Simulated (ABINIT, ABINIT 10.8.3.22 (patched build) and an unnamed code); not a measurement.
## Do two plane-wave codes agree on Li2HN (R3m)?

At matched settings, how closely do two programs agree for Li2HN (R3m)?

Program: ABINIT 10.8.3.22 (patched build) and the unnamed code. Level of theory: PBEsol and many-body steps on it, plane waves. Results are calculated unless marked as measured.

**1. The structure**

It takes space group R3m (No. 160, trigonal). The conventional cell has a = 3.603 Å, b = 3.603 Å, c = 9.097 Å, α = 90.00°, β = 90.00°, γ = 120.00°. Li has 1 H at 1.76 Å and 3 N at 2.09 Å nearest. Li has 4 N at 2.07 to 2.29 Å and 3 H at 2.08 Å nearest. Nearest to H lie 1 N at 1.03 Å and 4 Li at 1.76 to 2.08 Å. Nearest to N lie 1 H at 1.03 Å and 7 Li at 2.07 to 2.29 Å. Farther neighbours and most contacts between anions are not listed.

The cell and positions are those that the Materials Project relaxed with its own functionals (PBE, PBE+U or r2SCAN), kept fixed.

**2. Empty states on the mesh, 4×4×4 mesh, 91 bands**

This step: ABINIT 10.8.3.22 (patched build); DFT, PBEsol, plane waves, norm-conserving pseudopotentials.

The sums over transitions need many empty states on a uniform mesh; this step solves for them.

run.abi

```
acell 3*1.0 Angstrom
rprim 
  1.801550854310 1.040125870694 3.032341226900
  -1.801550854310 1.040125870694 3.032341226900
  0.000000000000 -2.080251741389 3.032341226900
ntypat 3
znucl 3 1 7
natom 4
typat 1 1 2 3
xred 
  0.282210000000 0.282210000000 0.282210000000
  0.747246000000 0.747246000000 0.747246000000
  0.088517000000 0.088517000000 0.088517000000
  0.975026000000 0.975026000000 0.975026000000
pp_dirpath "pseudos"
pseudos "Li.upf, H.upf, N.upf"
ecut 36
ngkpt 4 4 4
nshiftk 1
shiftk 0 0 0
kptopt 1
chksymbreak 0
iscf -2
irdden 1
istwfk *1
nband 91
nbdbuf 8
tolwfr 1e-09
nstep 60
prtvol 0
indata_prefix "in"
outdata_prefix "out"
tmpdata_prefix "tmp"
```

Started as:

```console
$ abinit run.abi > log
```

Numbers of over 12 decimals in the logs are rounded to 6 here.

The program printed:

```text
.Version 10.8.3.22 of ABINIT. v10.8.2 released Aug 2026.

 Symmetries : space group R3 m (#160); Bravais hR (rhombohedral)
[... echo of the input left out ...]
== DATASET  1 ==================================================================
-   mpi_nproc: 1, omp_nthreads: -1 (-1 if OMP is not activated)

--- !DatasetInfo
iteration_state: {dtset: 1, }
dimensions: {natom: 4, nkpt: 13, mband: 91, nsppol: 1, nspinor: 1, nspden: 1, mpw: 2393, }
cutoff_energies: {ecut:  36.0, pawecutdg:  -1.0, }
[...]
3.38784    3.46328    3.47474    3.47474    3.55878    3.55878    3.56822    3.60286
   3.60286    3.61822    3.61822    3.66678    3.68075    3.68075    3.72990    3.72993
   3.73372    3.75151    3.77851
 prteigrs : prtvol=0 or 1, do not print more k-points.

== END DATASET(S) ==============================================================
================================================================================

 -outvars: echo values of variables after computation  --------
            nband          91
             nkpt          13
          spgroup         160
 [... the other variables as echoed above ...]

 Calculation completed.
```

Wall time 65 s (1 MPI rank of Arm Neoverse V1, shared host); peak memory 0.1 GiB.

This step gave:

```yaml
gap: 2.408 eV
k_of_the_valence_top: 0, 0, 0
k_of_the_conduction_bottom: 0, 0, 0
least_direct_gap: 2.408 eV
k_points_computed: 13
lowest_point_of_the_top_converged_band_above_the_valence_top: 89.4855 eV
```

On this mesh the gap is 2.408 eV.

The density comes from a self-consistent run that is not shown.

**3. Screening, 4×4×4 mesh, 37 bands, screening to 114.3 eV**

The RPA dielectric matrix is built and inverted for each q.

This step: RPA screening on PBEsol, plane waves, norm-conserving pseudopotentials.

run.abi, as its differences from that of step 2:

```diff
@@ -22,10 +22,11 @@
 chksymbreak 0
-iscf -2
-irdden 1
 istwfk *1
-nband 91
-nbdbuf 8
-tolwfr 1e-09
-nstep 60
-prtvol 0
+occopt 1
+irdwfk 1
+optdriver 3
+nband 37
+ecuteps 4.2
+inclvkb 2
+awtr 1
+symchi 1
 indata_prefix "in"
```

Started as:

```console
$ abinit run.abi > log
```

The program printed:

```text
.Version 10.8.3.22 of ABINIT. v10.8.2 released Aug 2026.

 Symmetries : space group R3 m (#160); Bravais hR (rhombohedral)
[... echo of the input left out ...]
== DATASET  1 ==================================================================
-   mpi_nproc: 1, omp_nthreads: -1 (-1 if OMP is not activated)

--- !DatasetInfo
iteration_state: {dtset: 1, }
dimensions: {natom: 4, nkpt: 13, mband: 37, nsppol: 1, nspinor: 1, nspden: 1, mpw: 2393, }
cutoff_energies: {ecut:  36.0, pawecutdg:  -1.0, }
electrons: {nelect:   1.20000000E+01, charge:   0.00000000E+00, occopt:   1.00000000E+00, tsmear:   1.00000000E-02, }

 SCREENING: Calculation of the susceptibility and dielectric matrices

 Based on a program developped by R.W. Godby, V. Olevano, G. Onida, and L. Reining.
 Incorporated in ABINIT by V. Olevano, G.-M. Rignanese, and M. Torrent.
.Using double precision arithmetic ; gwpc =  8

[... cell and pseudopotentials left out ...]
--------------------------------------------------------------------------------

 ==== K-mesh for the wavefunctions ====
 Number of points in the irreducible wedge :    13
[... list of points left out ...]
 Together with  6 symmetry operations and time-reversal symmetry
 yields    64 points in the full Brillouin Zone.

 ==== Q-mesh for the screening function ====
 Number of points in the irreducible wedge :    13
[... list of points left out ...]
 Together with  6 symmetry operations and time-reversal symmetry
 yields    64 points in the full Brillouin Zone.

 setmesh: FFT mesh size selected  =    25x   25x   25
          total number of points  =        15625

 vcoul_init : cutoff-mode = AUXILIARY_FUNCTION
 q-points for optical limit:   1
     1)      0.000010    0.000020    0.000030

- screening: taking advantage of time-reversal symmetry
- Maximum band index for partially occupied states nbvw = 6
- Remaining bands to be divided among processors   nbcw = 31
- Number of bands treated by each node ~31

 Number of electrons calculated from density =   12.0000; Expected =   12.0000
 average of density, n =  0.052158
 r_s =    1.6603
 omega_plasma =   22.0301 [eV]

 calculating chi0 at frequencies [eV] :
  1    0.000000E+00    0.000000E+00
  2    0.000000E+00    2.203013E+01

--------------------------------------------------------------------------------
  q-point number  1        q = ( 0.000000, 0.000000, 0.000000) [r.l.u.]
--------------------------------------------------------------------------------
[... chi0 elements left out ...]
 For q-point:  0.000010 0.000020 0.000030
  dielectric constant =   3.6342
  dielectric constant without local fields =   4.1518

  Average fulfillment of the sum rule on Im[epsilon] for q-point    1 :     50.84  [%]
[... wings left out ...]
  q-point number  2        q = ( 0.250000, 0.000000, 0.000000) [r.l.u.]
--------------------------------------------------------------------------------
[... chi0 elements left out ...]
  Average fulfillment of the sum rule on Im[epsilon] for q-point    2 :     68.56  [%]

 [... 11 further q-points ...]
```

Wall time 21 s (1 MPI rank); peak memory 0.19 GiB.

Numbers from this step:

| Item | Value |
| --- | --- |
| ε∞ with local fields, on this mesh, along the program's q direction | 3.634 |
| the same without local fields | 4.152 |
| plasma frequency | 22.03 eV |
| plane waves in the screening matrix | 101 |

Local fields lower ε∞ by 12 %. On a Γ-centred mesh this coarse the value itself is usually too large, while a short band sum pulls it down.

**4. ABINIT, norm-conserving, Godby-Needs plasmon pole**

The self-energy is evaluated for the states that the input lists, and the levels follow from it, in one-shot runs by the linearised quasiparticle equation.

This step: G0W0 on PBEsol, plane waves, norm-conserving pseudopotentials.

run.abi, as its differences from that of step 3:

```diff
@@ -25,8 +25,15 @@
 irdwfk 1
-optdriver 3
+optdriver 4
 nband 37
+gwcalctyp 0
+ecutsigx 36
+symsigma 1
+nkptgw 1
+kptgw 
+  0.0000000000 0.0000000000 0.0000000000
+bdgw 
+  5 8
 ecuteps 4.2
-inclvkb 2
-awtr 1
-symchi 1
+irdscr 1
+ppmodel 1
 indata_prefix "in"
```

Started as:

```console
$ abinit run.abi > log
```

The program printed:

```text
.Version 10.8.3.22 of ABINIT. v10.8.2 released Aug 2026.

 Symmetries : space group R3 m (#160); Bravais hR (rhombohedral)
[... echo of the input left out ...]
== DATASET  1 ==================================================================
-   mpi_nproc: 1, omp_nthreads: -1 (-1 if OMP is not activated)

--- !DatasetInfo
iteration_state: {dtset: 1, }
dimensions: {natom: 4, nkpt: 13, mband: 37, nsppol: 1, nspinor: 1, nspden: 1, mpw: 2393, }
cutoff_energies: {ecut:  36.0, pawecutdg:  -1.0, }
electrons: {nelect:   1.20000000E+01, charge:   0.00000000E+00, occopt:   1.00000000E+00, tsmear:   1.00000000E-02, }

 SIGMA: Calculation of the GW corrections

 Based on a program developped by R.W. Godby, V. Olevano, G. Onida, and L. Reining.
 Incorporated in ABINIT by V. Olevano, G.-M. Rignanese, and M. Torrent.
.Using double precision arithmetic ; gwpc =  8

[... cell and pseudopotentials left out ...]
--------------------------------------------------------------------------------

 ==== K-mesh for the wavefunctions ====
 Number of points in the irreducible wedge :    13
[... list of points left out ...]
 Together with  6 symmetry operations and time-reversal symmetry
 yields    64 points in the full Brillouin Zone.

 ==== Q-mesh for screening function ====
 Number of points in the irreducible wedge :    13
[... list of points left out ...]
 Together with  6 symmetry operations and time-reversal symmetry
 yields    64 points in the full Brillouin Zone.

 vcoul_init : cutoff-mode = AUXILIARY_FUNCTION
 q-points for optical limit:   1
     1)      0.000010    0.000020    0.000030
 setmesh: FFT mesh size selected  =    40x   40x   40
          total number of points  =        64000

 Number of electrons calculated from density =   12.0000; Expected =   12.0000
 average of density, n =  0.052158
 r_s =    1.6603
 omega_plasma =   22.0301 [eV]

 === KS Band Gaps ===
  >>>> For spin  1
   Minimum direct gap =   2.4084 [eV], located at k-point      :   0.0000  0.0000  0.0000
   Fundamental gap    =   2.4084 [eV], Top of valence bands at :   0.0000  0.0000  0.0000
                                       Bottom of conduction at :   0.0000  0.0000  0.0000
 SIGMA fundamental parameters:
 PLASMON POLE MODEL  1
 number of plane-waves for SigmaX                 2373
 number of plane-waves for SigmaC and W            101
 number of plane-waves for wavefunctions          2373
 number of bands                                    37
 number of independent spin polarizations            1
 number of spinorial components                      1
 number of k-points in IBZ                          13
 number of q-points in IBZ                          13
 number of symmetry operations                       6
 number of k-points in BZ                           64
 number of q-points in BZ                           64
 number of frequencies for dSigma/dE                 9
 frequency step for dSigma/dE [eV]                0.25
 number of omega for Sigma on real axis              0
 max omega for Sigma on real axis  [eV]           0.00
 zcut for avoiding poles [eV]                     0.10

 EPSILON^-1 parameters (SCR file):
 dimension of the eps^-1 matrix on file            101
 dimension of the eps^-1 matrix used               101
 number of plane-waves for wavefunctions          2373
 number of bands                                    37
 number of q-points in IBZ                          13
 number of frequencies                               2
 number of real frequencies                          1
 number of imag frequencies                          1

 matrix elements of self-energy operator (all in [eV])

 Perturbative Calculation

--- !SelfEnergy_ee
iteration_state: {dtset: 1, }
kpoint     : [   0.000,    0.000,    0.000, ]
spin       : 1
KS_gap     :    2.408
QP_gap     :    3.936
Delta_QP_KS:    1.528
data: !SigmaeeData |
     Band     E0 <VxcDFT>   SigX SigC(E0)      Z dSigC/dE  Sig(E)    E-E0       E
        5   1.344 -15.942 -19.982   3.322   0.772  -0.296 -16.495  -0.554   0.791
        6   1.344 -15.942 -19.982   3.322   0.772  -0.296 -16.495  -0.554   0.791
        7   3.753 -10.253  -5.816  -3.247   0.819  -0.221  -9.279   0.974   4.727
        8   8.129  -9.332  -4.079  -3.695   0.824  -0.213  -8.048   1.284   9.412

== END DATASET(S) ==============================================================
================================================================================

 -outvars: echo values of variables after computation  --------
           etotal      0.0000000000E+00
            nband          37
             nkpt          13
          spgroup         160
 [... the other variables as echoed above ...]

 Calculation completed.
```

The job ended after 3.4 s (1 MPI rank; peak memory 0.2 GiB).

This step gave:

```
G0W0 gap on the points computed              : 3.936 eV
starting gap on the mesh                     : 2.408 eV
k of the valence top                         : 0, 0, 0
k of the conduction bottom                   : 0, 0, 0
Z at the valence top                         : 0.772
Z at the conduction bottom                   : 0.819
least direct G0W0 gap on the computed points : 3.936 eV
```

The gap on the mesh goes from 2.41 eV to 3.94 eV, a correction of +1.53 eV.

**5. Screening, 4×4×4 mesh, 37 bands, screening to 114.3 eV**

This step: RPA screening on PBEsol, plane waves, norm-conserving pseudopotentials.

run.abi, as its differences from that of step 4:

```diff
@@ -25,15 +25,14 @@
 irdwfk 1
-optdriver 4
+optdriver 3
 nband 37
-gwcalctyp 0
-ecutsigx 36
-symsigma 1
-nkptgw 1
-kptgw 
-  0.0000000000 0.0000000000 0.0000000000
-bdgw 
-  5 8
 ecuteps 4.2
-irdscr 1
-ppmodel 1
+inclvkb 2
+awtr 1
+symchi 1
+gwcalctyp 2
+nfreqre 16
+freqremax 40 eV
+nfreqim 8
+spmeth 1
+nomegasf 120
 indata_prefix "in"
```

Started as:

```console
$ abinit run.abi > log
```

The program printed:

```text
.Version 10.8.3.22 of ABINIT. v10.8.2 released Aug 2026.

 Symmetries : space group R3 m (#160); Bravais hR (rhombohedral)
[... echo of the input left out ...]
== DATASET  1 ==================================================================
-   mpi_nproc: 1, omp_nthreads: -1 (-1 if OMP is not activated)

--- !DatasetInfo
iteration_state: {dtset: 1, }
dimensions: {natom: 4, nkpt: 13, mband: 37, nsppol: 1, nspinor: 1, nspden: 1, mpw: 2393, }
cutoff_energies: {ecut:  36.0, pawecutdg:  -1.0, }
electrons: {nelect:   1.20000000E+01, charge:   0.00000000E+00, occopt:   1.00000000E+00, tsmear:   1.00000000E-02, }

 SCREENING: Calculation of the susceptibility and dielectric matrices

 Based on a program developped by R.W. Godby, V. Olevano, G. Onida, and L. Reining.
 Incorporated in ABINIT by V. Olevano, G.-M. Rignanese, and M. Torrent.
.Using double precision arithmetic ; gwpc =  8

[... cell and pseudopotentials left out ...]
--------------------------------------------------------------------------------

 ==== K-mesh for the wavefunctions ====
 Number of points in the irreducible wedge :    13
[... list of points left out ...]
 Together with  6 symmetry operations and time-reversal symmetry
 yields    64 points in the full Brillouin Zone.

 ==== Q-mesh for the screening function ====
 Number of points in the irreducible wedge :    13
[... list of points left out ...]
 Together with  6 symmetry operations and time-reversal symmetry
 yields    64 points in the full Brillouin Zone.

 setmesh: FFT mesh size selected  =    25x   25x   25
          total number of points  =        15625

 vcoul_init : cutoff-mode = AUXILIARY_FUNCTION
 q-points for optical limit:   1
     1)      0.000010    0.000020    0.000030

- screening: taking advantage of time-reversal symmetry
- Maximum band index for partially occupied states nbvw = 6
- Remaining bands to be divided among processors   nbcw = 31
- Number of bands treated by each node ~31

 Number of electrons calculated from density =   12.0000; Expected =   12.0000
 average of density, n =  0.052158
 r_s =    1.6603
 omega_plasma =   22.0301 [eV]

 calculating chi0 at frequencies [eV] :
  1    0.000000E+00    0.000000E+00
  2    2.666667E+00    0.000000E+00
  3    5.333333E+00    0.000000E+00
[...]
23    0.000000E+00    5.610691E+01
 24    0.000000E+00    7.899913E+01

--------------------------------------------------------------------------------
  q-point number  1        q = ( 0.000000, 0.000000, 0.000000) [r.l.u.]
--------------------------------------------------------------------------------
[... chi0 elements left out ...]
  [... further frequencies ...]

 No. of calculated frequencies >  15, stop printing
 For q-point:  0.000010 0.000020 0.000030
  dielectric constant =   3.6499
  dielectric constant without local fields =   4.1714

  Average fulfillment of the sum rule on Im[epsilon] for q-point    1 :     50.84  [%]
[... wings left out ...]
  q-point number  2        q = ( 0.250000, 0.000000, 0.000000) [r.l.u.]
--------------------------------------------------------------------------------
[... chi0 elements left out ...]
  [... further frequencies ...]

 No. of calculated frequencies >  15, stop printing
  Average fulfillment of the sum rule on Im[epsilon] for q-point    2 :     68.57  [%]

 [... 11 further q-points ...]
```

It took 25 s on 1 MPI rank; peak memory 0.22 GiB.

Numbers from this step:

```yaml
eps_infinity_with_local_fields_on_this_mesh_along_the_program_s_q_direction: 3.650
the_same_without_local_fields: 4.171
plasma_frequency: 22.03 eV
plane_waves_in_the_screening_matrix: 101
```

[end of part 1 of 2]

[Paths, hosts, dates, memory and timing lines, banners, echoed tables and standing remarks are left out of the program output.]

[Logs are printed without paths, hosts, clocks, repeated set-up lines and the standing remarks that a program may print on its own settings, such as how far it seeks lower states.]

[Runs of the session that timed out or met a known fault of the program may be left out.]

[Hosts, paths, dates, database ids (printed as entryN), source tags and the programs' standing remarks are cut or masked in the printed files.]

[G0W0 gaps are taken among the corrected bands and points alone; a level outside them can change the order at an edge.]

[Where the unnamed code stands beside ABINIT at settings called matched, ABINIT's density can come from a denser mesh and the files from another edition; pairs whose starting gaps differed by over 0.03 eV were left out, so agreement reads better than it is.]
